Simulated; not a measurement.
# O_i (4-fold void) in ThSiO4 (I4_1/amd), charge 0

Wanted: the geometry of O_i (4-fold void) at charge 0 in ThSiO4 (I4_1/amd), and the states that it brings. We take a cell of 48 host atoms with 1 O put in.

Main program and level: unnamed code; plane-wave PAW DFT, PBEsol; relaxation and single points of a defect supercell.

### Step 1. The structure

The cell holds 49 atoms: 8 Th, 8 Si and 33 O. Its edges and angles: a = 9.515 Å, b = 9.515 Å, c = 10.083 Å, α = 58.0°, β = 58.0°, γ = 64.0°. It derives from ThSiO4 (space group I4_1/amd). Nearest the centre at fractional (0.750, 0.750, 0.516): O49 at 0.00 Å, O24 at 2.01 Å, O43 at 2.01 Å, O32 at 2.01 Å, O35 at 2.01 Å, Si12 at 2.36 Å, Th4 at 2.68 Å, O18 at 2.90 Å.

Known beforehand: the electronic dielectric constant, (3.70, 3.70, 3.93), and the static one, (13.47, 13.47, 11.97), computed on the host (DFPT, PBEsol).

The cell's shortest repeat is 9.5 Å.

### Step 2. Geometry, PBEsol

Each atom starts 0.05 Å or so off its site in a random direction: a symmetric start keeps its symmetry, and would miss off-centre moves and Jahn–Teller distortions. Forces are taken at one point at (¼, ¼, ¼).

File q0.relax/input.yaml:

```yaml
crystal:
  lattice:
    - [0.0, 7.12975487, 6.30160584]
    - [7.12975487, 0.0, 6.30160584]
    - [7.12975487, 7.12975487, 0.0]
  atoms:
    - { symbol: Th, position: [0.0, 0.0, 0.5] }
    - { symbol: Th, position: [0.25, 0.25, 0.75] }
    - { symbol: Th, position: [0.5, 0.5, 0.0] }
    - { symbol: Th, position: [0.75, 0.75, 0.25] }
    - { symbol: Th, position: [0.125, 0.625, 0.375] }
    - { symbol: Th, position: [0.375, 0.875, 0.625] }
    - { symbol: Th, position: [0.625, 0.125, 0.875] }
    - { symbol: Th, position: [0.875, 0.375, 0.125] }
    - { symbol: Si, position: [0.0, 0.0, 0.0] }
    - { symbol: Si, position: [0.25, 0.25, 0.25] }
    - { symbol: Si, position: [0.5, 0.5, 0.5] }
    - { symbol: Si, position: [0.75, 0.75, 0.75] }
    - { symbol: Si, position: [0.125, 0.625, 0.875] }
    - { symbol: Si, position: [0.375, 0.875, 0.125] }
    - { symbol: Si, position: [0.625, 0.125, 0.375] }
    - { symbol: Si, position: [0.875, 0.375, 0.625] }
    - { symbol: O, position: [0.24484005, 0.42207044, 0.25515995] }
    - { symbol: O, position: [0.49484005, 0.67207044, 0.50515995] }
    - { symbol: O, position: [0.74484005, 0.92207044, 0.75515995] }
    - { symbol: O, position: [0.99484005, 0.17207044, 0.00515995] }
    - { symbol: O, position: [0.11984005, 0.79707044, 0.70292956] }
    - { symbol: O, position: [0.36984005, 0.04707044, 0.95292956] }
    - { symbol: O, position: [0.61984005, 0.29707044, 0.20292956] }
    - { symbol: O, position: [0.86984005, 0.54707044, 0.45292956] }
    - { symbol: O, position: [0.04707044, 0.36984005, 0.63015995] }
    - { symbol: O, position: [0.29707044, 0.61984005, 0.88015995] }
    - { symbol: O, position: [0.54707044, 0.86984005, 0.13015995] }
    - { symbol: O, position: [0.79707044, 0.11984005, 0.38015995] }
    - { symbol: O, position: [0.17207044, 0.99484005, 0.82792956] }
    - { symbol: O, position: [0.42207044, 0.24484005, 0.07792956] }
    - { symbol: O, position: [0.67207044, 0.49484005, 0.32792956] }
    - { symbol: O, position: [0.92207044, 0.74484005, 0.57792956] }
    - { symbol: O, position: [0.07792956, 0.25515995, 0.24484005] }
    - { symbol: O, position: [0.32792956, 0.50515995, 0.49484005] }
    - { symbol: O, position: [0.57792956, 0.75515995, 0.74484005] }
    - { symbol: O, position: [0.82792956, 0.00515995, 0.99484005] }
    - { symbol: O, position: [0.20292956, 0.88015995, 0.29707044] }
    - { symbol: O, position: [0.45292956, 0.13015995, 0.54707044] }
    - { symbol: O, position: [0.70292956, 0.38015995, 0.79707044] }
    - { symbol: O, position: [0.95292956, 0.63015995, 0.04707044] }
    - { symbol: O, position: [0.13015995, 0.45292956, 0.86984005] }
    - { symbol: O, position: [0.38015995, 0.70292956, 0.11984005] }
    - { symbol: O, position: [0.63015995, 0.95292956, 0.36984005] }
    - { symbol: O, position: [0.88015995, 0.20292956, 0.61984005] }
    - { symbol: O, position: [0.00515995, 0.82792956, 0.17207044] }
    - { symbol: O, position: [0.25515995, 0.07792956, 0.42207044] }
    - { symbol: O, position: [0.50515995, 0.32792956, 0.67207044] }
    - { symbol: O, position: [0.75515995, 0.57792956, 0.92207044] }
  supercell: [1, 1, 1]
  defects: [{ interstitial: { symbol: O, position: [0.75, 0.75, 0.515796] } }]
basis:
  ecutwfc: 420
  xc_grid: 2
hamiltonian:
  xc: pbesol
kpoints:
  mp_grid: { grid: [1, 1, 1], shift: [0.25, 0.25, 0.25] }
scf:
  occupations: { method: fixed }
  max_iter: 100
output:
  forces: true
  charged_corrections: { epsilon: [3.7, 3.7, 3.93], static_epsilon: [13.47, 13.47, 11.97] }
relax:
  f_tol: 0.02
  max_steps: 80
  random_displacement: { amplitude: 0.05, seed: 1696 }
checkpoint:
  write: "../q0.relax.run"
  compress: false
  write_wavefunctions: true
  write_every: 100000
```

Command:

```sh
dft run input.yaml --threads 4 --pin off --max-ram 7536MiB --backend cpu --events-out ev --progress --plain --runs-dir out
```

Numbers of over 12 decimals in the logs are rounded to 6 here.

The program printed:

```text
[... repeated set-up lines and file paths are left out, and long positions are rounded to six places ...]
Engine: dft, aarch64-unknown-linux-gnu
Pseudopotentials: kind: paw
Pseudopotential: Th, paw, valence charge 12, recommended cutoff 420 eV (normal), Th.paw
Pseudopotential: Si, paw, valence charge 4, recommended cutoff 420 eV (normal), Si.paw
Pseudopotential: O, paw, valence charge 6, recommended cutoff 420 eV (normal), O.paw
Functional definition: PBEsol
  exchange = pbesol_x
  correlation = pbesol_c
Crystal: 49 atoms, lattice volume = 640.664 Å³
Basis set: ecut = 420 eV, 12505 PW (Γ), exchange–correlation on 128×128×144 points (8 copies of the dense FFT grid, shifted against one another)
Bands: 212, of which v1, the nominal top of the filled ones, is band 163 counted from 1 (162 counted from 0)
Symmetry: 1 space group operations
k-points: 1
Non-local potential: Th, projectors of the file, l = 0: 3, l = 1: 2, l = 2: 2, l = 3: 3
Non-local potential: Si, projectors of the file, l = 0: 2, l = 1: 2, l = 2: 2
Non-local potential: O, projectors of the file, l = 0: 2, l = 1: 2, l = 2: 1
PAW form: soft (Blöchl's): semilocal exchange-correlation on the pseudo side does not see the compensation charge
PAW frozen core: Th, regenerated for the run's functional, and the local potential with it (the file was generated under x = pbe(κ = 0.804, μ = 0.219515), c = pbe(β = 0.066725))
PAW frozen core: Si, regenerated for the run's functional, and the local potential with it (the file was generated under x = pbe(κ = 0.804, μ = 0.219515), c = pbe(β = 0.066725))
PAW frozen core: O, regenerated for the run's functional, and the local potential with it (the file was generated under x = pbe(κ = 0.804, μ = 0.219515), c = pbe(β = 0.066725))
PAW one-centre angular grid: Th, 590 points (default); XC on 64 Gauss nodes
PAW one-centre angular grid: Si, 110 points (default); XC on 64 Gauss nodes
PAW one-centre angular grid: O, 110 points (default); XC on 64 Gauss nodes
Initial density: superposition of atomic densities (neutral atoms: chi_scale 0, normalization atom), corrected by the library's trained network
Initial wavefunctions: pseudopotential atomic-orbital guess
Functional: x = pbesol(κ = 0.804, μ = 0.123457), c = pbesol(β = 0.046)
SCF iter   1: F=—  HF=-128001.828023 eV  |F-HF|=—  |Δ(HF+E_count)|=         —  Δρ=2.17e-2  dr2=1.81e0  ethr=1.77e-3  ⟨swp⟩=7.0  Hψ=782  notcnv=0  defer=46
preconditioner: auto → Resta (q_TF=auto, 2.438 Å⁻¹)  ε∞=5.0  [insulator: Δε(μ)=0.263 eV  Ē_g=12.875 eV  n_scr=160 (ndim 8)  ℏωp=25.8 eV  f_vac=0.031  ε∞_Penn≈5.0]
SCF iter   2: F=—  HF=-128001.480063 eV  |F-HF|=—  |Δ(HF+E_count)|=   3.48e-1  Δρ=3.48e-2  dr2=3.57e0  ethr=5.55e-4  ⟨swp⟩=3.0  Hψ=350  notcnv=0  defer=47
SCF iter   3: F=—  HF=-128001.656921 eV  |F-HF|=—  |Δ(HF+E_count)|=   1.77e-1  Δρ=2.32e-2  dr2=1.78e0  ethr=5.55e-4  ⟨swp⟩=4.0  Hψ=329  notcnv=0  defer=46
SCF iter   4: F=—  HF=-128001.518891 eV  |F-HF|=—  |Δ(HF+E_count)|=   1.38e-1  Δρ=1.70e-2  dr2=8.43e-1  ethr=5.47e-4  ⟨swp⟩=2.0  Hψ=172  notcnv=0  defer=41
SCF iter   5: F=—  HF=-128001.452959 eV  |F-HF|=—  |Δ(HF+E_count)|=   6.59e-2  Δρ=1.31e-2  dr2=4.78e-1  ethr=2.59e-4  ⟨swp⟩=2.0  Hψ=221  notcnv=0  defer=42
SCF iter   6: F=—  HF=-128001.408772 eV  |F-HF|=—  |Δ(HF+E_count)|=   4.42e-2  Δρ=1.05e-2  dr2=3.14e-1  ethr=1.47e-4  ⟨swp⟩=2.0  Hψ=174  notcnv=0  defer=44
SCF iter   7: F=—  HF=-128001.454269 eV  |F-HF|=—  |Δ(HF+E_count)|=   4.55e-2  Δρ=3.90e-2  dr2=3.00e0  ethr=9.62e-5  ⟨swp⟩=2.0  Hψ=173  notcnv=0  defer=42  recentre
SCF iter   8: F=—  HF=-128001.408941 eV  |F-HF|=—  |Δ(HF+E_count)|=   4.53e-2  Δρ=2.68e-2  dr2=1.95e0  ethr=9.62e-5  ⟨swp⟩=2.0  Hψ=172  notcnv=0  defer=42
SCF iter   9: F=—  HF=-128001.416093 eV  |F-HF|=—  |Δ(HF+E_count)|=   7.15e-3  Δρ=1.14e-2  dr2=3.60e-1  ethr=9.62e-5  ⟨swp⟩=2.0  Hψ=172  notcnv=0  defer=41
SCF iter  10: F=—  HF=-128001.412183 eV  |F-HF|=—  |Δ(HF+E_count)|=   3.91e-3  Δρ=1.15e-2  dr2=3.62e-1  ethr=9.62e-5  ⟨swp⟩=1.0  Hψ=171  notcnv=0  defer=41
SCF iter  11: F=—  HF=-128001.402378 eV  |F-HF|=—  |Δ(HF+E_count)|=   9.80e-3  Δρ=1.04e-2  dr2=2.94e-1  ethr=9.62e-5  ⟨swp⟩=1.0  Hψ=171  notcnv=0  defer=41
SCF iter  12: F=—  HF=-128001.396916 eV  |F-HF|=—  |Δ(HF+E_count)|=   5.46e-3  Δρ=1.02e-2  dr2=2.84e-1  ethr=9.00e-5  ⟨swp⟩=1.0  Hψ=220  notcnv=0  defer=41
SCF iter  13: F=—  HF=-128001.395263 eV  |F-HF|=—  |Δ(HF+E_count)|=   1.65e-3  Δρ=3.01e-2  dr2=2.45e0  ethr=8.73e-5  ⟨swp⟩=1.0  Hψ=171  notcnv=0  defer=41  recentre
SCF iter  14: F=—  HF=-128001.393321 eV  |F-HF|=—  |Δ(HF+E_count)|=   1.94e-3  Δρ=7.19e-3  dr2=1.14e-1  ethr=8.73e-5  ⟨swp⟩=1.0  Hψ=171  notcnv=0  defer=41
SCF iter  15: F=—  HF=-128001.394407 eV  |F-HF|=—  |Δ(HF+E_count)|=   1.09e-3  Δρ=7.74e-3  dr2=1.43e-1  ethr=3.49e-5  ⟨swp⟩=1.0  Hψ=171  notcnv=0  defer=41
SCF iter  16: F=—  HF=-128001.392519 eV  |F-HF|=—  |Δ(HF+E_count)|=   1.89e-3  Δρ=7.92e-3  dr2=1.13e-1  ethr=3.49e-5  ⟨swp⟩=1.0  Hψ=171  notcnv=0  defer=41
SCF iter  17: F=—  HF=-128001.392530 eV  |F-HF|=—  |Δ(HF+E_count)|=   1.10e-5  Δρ=6.85e-3  dr2=9.64e-2  ethr=3.45e-5  ⟨swp⟩=1.0  Hψ=171  notcnv=0  defer=41
SCF iter  18: F=—  HF=-128001.393045 eV  |F-HF|=—  |Δ(HF+E_count)|=   5.15e-4  Δρ=8.50e-3  dr2=1.90e-1  ethr=2.96e-5  ⟨swp⟩=1.0  Hψ=171  notcnv=0  defer=41
SCF iter  19: F=—  HF=-128001.392270 eV  |F-HF|=—  |Δ(HF+E_count)|=   7.75e-4  Δρ=8.75e-3  dr2=2.06e-1  ethr=2.96e-5  ⟨swp⟩=1.0  Hψ=171  notcnv=0  defer=41
SCF iter  20: F=—  HF=-128001.390569 eV  |F-HF|=—  |Δ(HF+E_count)|=   1.70e-3  Δρ=4.91e-3  dr2=6.05e-2  ethr=2.96e-5  ⟨swp⟩=1.0  Hψ=171  notcnv=0  defer=41
SCF iter  21: F=—  HF=-128001.395369 eV  |F-HF|=—  |Δ(HF+E_count)|=   4.80e-3  Δρ=3.51e-2  dr2=2.26e0  ethr=1.85e-5  ⟨swp⟩=1.0  Hψ=171  notcnv=0  defer=41  recentre
SCF iter  22: F=—  HF=-128001.391680 eV  |F-HF|=—  |Δ(HF+E_count)|=   3.69e-3  Δρ=6.54e-3  dr2=8.28e-2  ethr=1.85e-5  ⟨swp⟩=1.0  Hψ=171  notcnv=0  defer=41
SCF iter  23: F=—  HF=-128001.391366 eV  |F-HF|=—  |Δ(HF+E_count)|=   3.13e-4  Δρ=7.03e-3  dr2=1.21e-1  ethr=1.85e-5  ⟨swp⟩=1.0  Hψ=171  notcnv=0  defer=41
SCF iter  24: F=—  HF=-128001.394254 eV  |F-HF|=—  |Δ(HF+E_count)|=   2.89e-3  Δρ=3.52e-2  dr2=2.85e0  ethr=1.85e-5  ⟨swp⟩=1.0  Hψ=171  notcnv=0  defer=41  recentre
SCF iter  25: F=—  HF=-128001.391013 eV  |F-HF|=—  |Δ(HF+E_count)|=   3.24e-3  Δρ=2.13e-2  dr2=1.17e0  ethr=1.85e-5  ⟨swp⟩=1.0  Hψ=171  notcnv=0  defer=41
SCF iter  26: F=—  HF=-128001.391208 eV  |F-HF|=—  |Δ(HF+E_count)|=   1.94e-4  Δρ=6.57e-3  dr2=9.94e-2  ethr=1.85e-5  ⟨swp⟩=1.0  Hψ=171  notcnv=0  defer=41
[...]
SCF iter  42: F=—  HF=-128001.391059 eV  |F-HF|=—  |Δ(HF+E_count)|=   4.40e-5  Δρ=1.00e-3  dr2=2.69e-3  ethr=2.04e-8  ⟨swp⟩=1.0  Hψ=171  notcnv=0  defer=41
SCF iter  43: F=—  HF=-128001.391056 eV  |F-HF|=—  |Δ(HF+E_count)|=   2.27e-6  Δρ=2.96e-4  dr2=2.42e-4  ethr=2.04e-8  ⟨swp⟩=1.0  Hψ=171  notcnv=0  defer=41
SCF iter  44: F=—  HF=-128001.391056 eV  |F-HF|=—  |Δ(HF+E_count)|=   2.05e-8  Δρ=8.83e-5  dr2=1.73e-5  ethr=2.04e-8  ⟨swp⟩=1.0  Hψ=171  notcnv=0  defer=41
SCF iter  45: F=-128001.391054 eV  HF=-128001.391056 eV  |F-HF|=1.81e-6  |Δ(HF+E_count)|=   1.62e-8  Δρ=4.43e-5  dr2=3.58e-6  ethr=3.07e-9  ⟨swp⟩=2.0  Hψ=400  notcnv=0
SCF 1 converged in 45 iterations: F = -128001.391054 eV  dr2 = 3.58e-6
  greatest PAW one-centre occupation: 0.980 electrons in one spin orbital (limit 2), on the Th atom at site 6 (counted from 0), in its partial waves of l = 0
relax step   1: F+E_penalty+E_count = -128001.39105446 eV  Δ(F+E_penalty+E_count) = +0.000e0 eV  max|allowed force component| = 3.547e0 eV/Å  Δτ_max = 0.0000 Å  (45 SCF iters, dr2 threshold 1.00e-5 eV, accepted)
[... the SCF cycles and remarks between the steps are left out from here to the last step ...]
relax step   2: F+E_penalty+E_count = -128003.96173239 eV  Δ(F+E_penalty+E_count) = -2.571e0 eV  max|allowed force component| = 3.806e0 eV/Å  Δτ_max = 0.1947 Å  (9 SCF iters, dr2 threshold 1.00e-4 eV, accepted)
relax step   3: F+E_penalty+E_count = -128005.10958023 eV  Δ(F+E_penalty+E_count) = -1.148e0 eV  max|allowed force component| = 2.495e0 eV/Å  Δτ_max = 0.1950 Å  (7 SCF iters, dr2 threshold 1.00e-4 eV, accepted)
relax step   4: F+E_penalty+E_count = -128005.84939316 eV  Δ(F+E_penalty+E_count) = -7.398e-1 eV  max|allowed force component| = 2.111e0 eV/Å  Δτ_max = 0.2000 Å  (7 SCF iters, dr2 threshold 1.00e-4 eV, accepted)
relax step   5: F+E_penalty+E_count = -128006.42455994 eV  Δ(F+E_penalty+E_count) = -5.752e-1 eV  max|allowed force component| = 1.184e0 eV/Å  Δτ_max = 0.1910 Å  (6 SCF iters, dr2 threshold 1.00e-4 eV, accepted)
relax step   6: F+E_penalty+E_count = -128006.70672406 eV  Δ(F+E_penalty+E_count) = -2.822e-1 eV  max|allowed force component| = 8.160e-1 eV/Å  Δτ_max = 0.2000 Å  (6 SCF iters, dr2 threshold 1.00e-4 eV, accepted)
relax step   7: F+E_penalty+E_count = -128006.80047560 eV  Δ(F+E_penalty+E_count) = -9.375e-2 eV  max|allowed force component| = 5.552e-1 eV/Å  Δτ_max = 0.1857 Å  (6 SCF iters, dr2 threshold 1.00e-4 eV, accepted)
relax step   8: F+E_penalty+E_count = -128006.73852450 eV  Δ(F+E_penalty+E_count) = +6.195e-2 eV  max|allowed force component| = 1.050e0 eV/Å  Δτ_max = 0.1647 Å  (7 SCF iters, dr2 threshold 1.00e-4 eV, rejected (line search))
relax step   9: F+E_penalty+E_count = -128006.84714394 eV  Δ(F+E_penalty+E_count) = -4.667e-2 eV  max|allowed force component| = 1.737e-1 eV/Å  Δτ_max = 0.0801 Å  (9 SCF iters, accepted)
relax step  10: F+E_penalty+E_count = -128006.86012012 eV  Δ(F+E_penalty+E_count) = -1.298e-2 eV  max|allowed force component| = 1.380e-1 eV/Å  Δτ_max = 0.0478 Å  (7 SCF iters, dr2 threshold 2.95e-6 eV, accepted)
relax step  11: F+E_penalty+E_count = -128006.86284253 eV  Δ(F+E_penalty+E_count) = -2.722e-3 eV  max|allowed force component| = 2.131e-2 eV/Å  Δτ_max = 0.0105 Å  (6 SCF iters, dr2 threshold 1.86e-6 eV, accepted)
SCF iter   1: F=—  HF=-128006.862180 eV  |F-HF|=—  |Δ(HF+E_count)|=         —  Δρ=1.68e-4  dr2=6.90e-5  ethr=2.68e-7  ⟨swp⟩=4.0  Hψ=426  notcnv=0  defer=47
SCF iter   2: F=—  HF=-128006.862914 eV  |F-HF|=—  |Δ(HF+E_count)|=   7.34e-4  Δρ=8.58e-5  dr2=1.93e-5  ethr=2.12e-8  ⟨swp⟩=2.0  Hψ=375  notcnv=0  defer=45
SCF iter   3: F=—  HF=-128006.862912 eV  |F-HF|=—  |Δ(HF+E_count)|=   1.74e-6  Δρ=3.70e-5  dr2=7.03e-6  ethr=5.93e-9  ⟨swp⟩=2.0  Hψ=322  notcnv=0  defer=45
SCF iter   4: F=—  HF=-128006.862911 eV  |F-HF|=—  |Δ(HF+E_count)|=   1.39e-6  Δρ=6.77e-6  dr2=2.31e-7  ethr=2.16e-9  ⟨swp⟩=2.0  Hψ=322  notcnv=0  defer=45
SCF iter   5: F=-128006.862911 eV  HF=-128006.862911 eV  |F-HF|=4.75e-8  |Δ(HF+E_count)|=   3.17e-8  Δρ=3.91e-6  dr2=8.29e-8  ethr=3.07e-11  ⟨swp⟩=4.0  Hψ=665  notcnv=0
SCF 12 converged in 5 iterations: F = -128006.862911 eV  dr2 = 8.29e-8
relax step  12: F+E_penalty+E_count = -128006.86291088 eV  Δ(F+E_penalty+E_count) = -6.835e-5 eV  max|allowed force component| = 4.812e-3 eV/Å  Δτ_max = 0.0014 Å  (5 SCF iters, accepted)
NSCF: frozen V_eff on 1 k-points
the band table was solved once a step of the walk had ended and its energy, with any forces and stress, was formed, with the checks that follow a solve (1089 applications of the Hamiltonian). They found nothing against the state; [...]
SCF converged after 5 iterations
Free energy (F): -128006.862911 eV
Harris-Foulkes:  -128006.862911 eV  (|F-HF|=4.75e-8)
Internal energy: -128006.862911 eV  (E = F + TS)
E sigma→0 (E₀):  -128006.862911 eV
Fermi energy:    7.893945 eV
--- Per-component energies (eV) ---
  E_band       = -356.248255
  E_kinetic    = 8019.336472
  E_local      = -15746.208663  (includes V_loc(G=0)·N_el)
  E_nonlocal   = 3055.717906
  E_hartree    = 5415.348659
  E_xc         = -5968.024241
  E_vxc        = -4930.244797  (∫ρ·V_xc dr)
  E_paw        = -104014.555409  (= ΣΔE_a)
  E_vpaw       = -1585.633046  (= ΣTr[D̂ρ^β])
  E_aug_tail   = 0.081496  (compensation charges beyond the density's cutoff)
  E_ewald      = -18771.074746
  E_core_change = 2.515615  (= ΣΔE_core)
  E_smearing   = -0.000000  (= −TS)
  E_closure    = 0.000000  (closes the sum)
  Σ components = -128006.862911   (vs F -128006.862911, Δ=0.00e0)
--- Forces (eV/Å), atoms counted from 1 ---
  atom   1  Th    -0.00171709    -0.00035390     0.00024415
  atom   2  Th    -0.00009026     0.00119851     0.00076114
  [... 1 atom left out ...]
  atom   4  Th    -0.00003000    -0.00253479    -0.00036886
  [... 7 atoms left out ...]
  atom  12  Si     0.00040472    -0.00026075     0.00083996
  [... 3 atoms left out ...]
  atom  16  Si     0.00048034     0.00051056    -0.00480855
  [... 1 atom left out ...]
  atom  18  O      0.00044307     0.00030254    -0.00048129
  [... 5 atoms left out ...]
  atom  24  O     -0.00055331    -0.00009321     0.00119476
  [... 7 atoms left out ...]
  atom  32  O      0.00003846    -0.00007305    -0.00028092
  [... 2 atoms left out ...]
  atom  35  O      0.00085391     0.00013950     0.00060368
  [... 7 atoms left out ...]
  atom  43  O      0.00165980    -0.00070969     0.00099659
  [... 1 atom left out ...]
  atom  45  O     -0.00041551    -0.00028427     0.00119789
  [... 3 atoms left out ...]
  atom  49  O      0.00140892     0.00102735    -0.00087943
  max |Σ_I F_I| component: 2.25e-4 eV/Å
--- Band table (eV) ---
  k-point 0: bands = ["-28.6691", "-28.6468", "-28.6333", "-28.6269", [... 204 left out ...] "13.9529", "13.9596", "13.9721", "13.9794"]
--- Relaxed structure (12 steps of the walk, 11 accepted, 0 SCFs on fresh bases) ---
  F+E_penalty+E_count = -128006.86291088 eV   max|allowed force component| = 4.812e-3 eV/Å
  atoms:
    - { symbol: Th, position: [0.001185, -0.000686, 0.503425] }
    - { symbol: Th, position: [0.248833, 0.255312, 0.748293] }
    [... 1 atom left out ...]
    - { symbol: Th, position: [0.745133, 0.759554, 0.245525] }
    [... 7 atoms left out ...]
    - { symbol: Si, position: [0.750228, 0.752463, 0.754147] }
    [... 3 atoms left out ...]
    - { symbol: Si, position: [0.877717, 0.357830, 0.638771] }
    [... 1 atom left out ...]
    - { symbol: O, position: [0.491403, 0.677374, 0.502002] }
    [... 5 atoms left out ...]
    - { symbol: O, position: [0.880271, 0.498706, 0.440028] }
    [... 7 atoms left out ...]
    - { symbol: O, position: [0.928667, 0.748453, 0.586921] }
    [... 2 atoms left out ...]
    - { symbol: O, position: [0.577760, 0.759869, 0.748083] }
    [... 7 atoms left out ...]
    - { symbol: O, position: [0.625446, 0.962430, 0.365954] }
    [... 1 atom left out ...]
    - { symbol: O, position: [0.009748, 0.831107, 0.162201] }
    [... 3 atoms left out ...]
    - { symbol: O, position: [0.819096, 0.649241, 0.481215] }
```

Run time: 66 s. Hardware: 4 threads of Arm Neoverse V2, shared host; peak memory 1.3 GiB.

Relaxation path:

```csv
step,energy less that of the first step (eV),largest force component (eV/Å)
1,0.0000,3.5474
2,-2.5707,3.8057
3,-3.7185,2.4948
4,-4.4583,2.1108
5,-5.0335,1.1841
6,-5.3157,0.8160
7,-5.4094,0.5552
8,-5.3475,1.0504
9,-5.4561,0.1737
10,-5.4691,0.1380
11,-5.4718,0.0213
12,-5.4719,0.0048
```

Relaxation step 8 was tried and not accepted.

The atoms that moved most (Å, from the sites as typed, ahead of the random displacement, the mean shift of all atoms taken out):

| atom | dx | dy | dz | length |
| --- | --- | --- | --- | --- |
| O49 | -0.964 | 0.246 | -0.202 | 1.015 |
| O24 | -0.436 | -0.018 | -0.242 | 0.499 |
| O44 | 0.000 | 0.180 | -0.082 | 0.197 |
| O32 | 0.091 | 0.111 | 0.062 | 0.156 |
| Si16 | -0.023 | 0.117 | -0.094 | 0.152 |
| O31 | 0.015 | -0.099 | 0.007 | 0.101 |
| O29 | 0.020 | -0.079 | 0.037 | 0.089 |
| Th4 | 0.037 | -0.067 | 0.027 | 0.081 |

The largest force component ends at 0.0048 eV/Å, within the tolerance of 0.02 eV/Å. The energy fell by 5.47 eV, counted from the randomly displaced start.

Neighbours of O49 at the end:

```
atom  distance (Å)
 O24         1.485
Si16         2.332
 Th4         2.393
 Th5         2.412
 O32         2.494
 O45         2.703
 O43         2.722
 O25         2.812
 O35         2.821
 O39         2.830
```

Among the atoms that came to bonding distance: O24–O49 1.49 Å (from 2.01).

[end of part 1 of 2]

[Logs are printed without paths, hosts, clocks, repeated set-up lines and the standing remarks that a program may print on its own settings, such as how far it seeks lower states.]

[Hosts, paths, dates, database ids (printed as entryN), source tags and the programs' standing remarks are cut or masked in the printed files.]

[A defect's name tells the site on which it was built; relaxed atoms can leave that site.]

[For some hosts the program warned that the k-mesh of the response run may be too coarse for force constants and the static dielectric constant; such warnings are not shown here.]
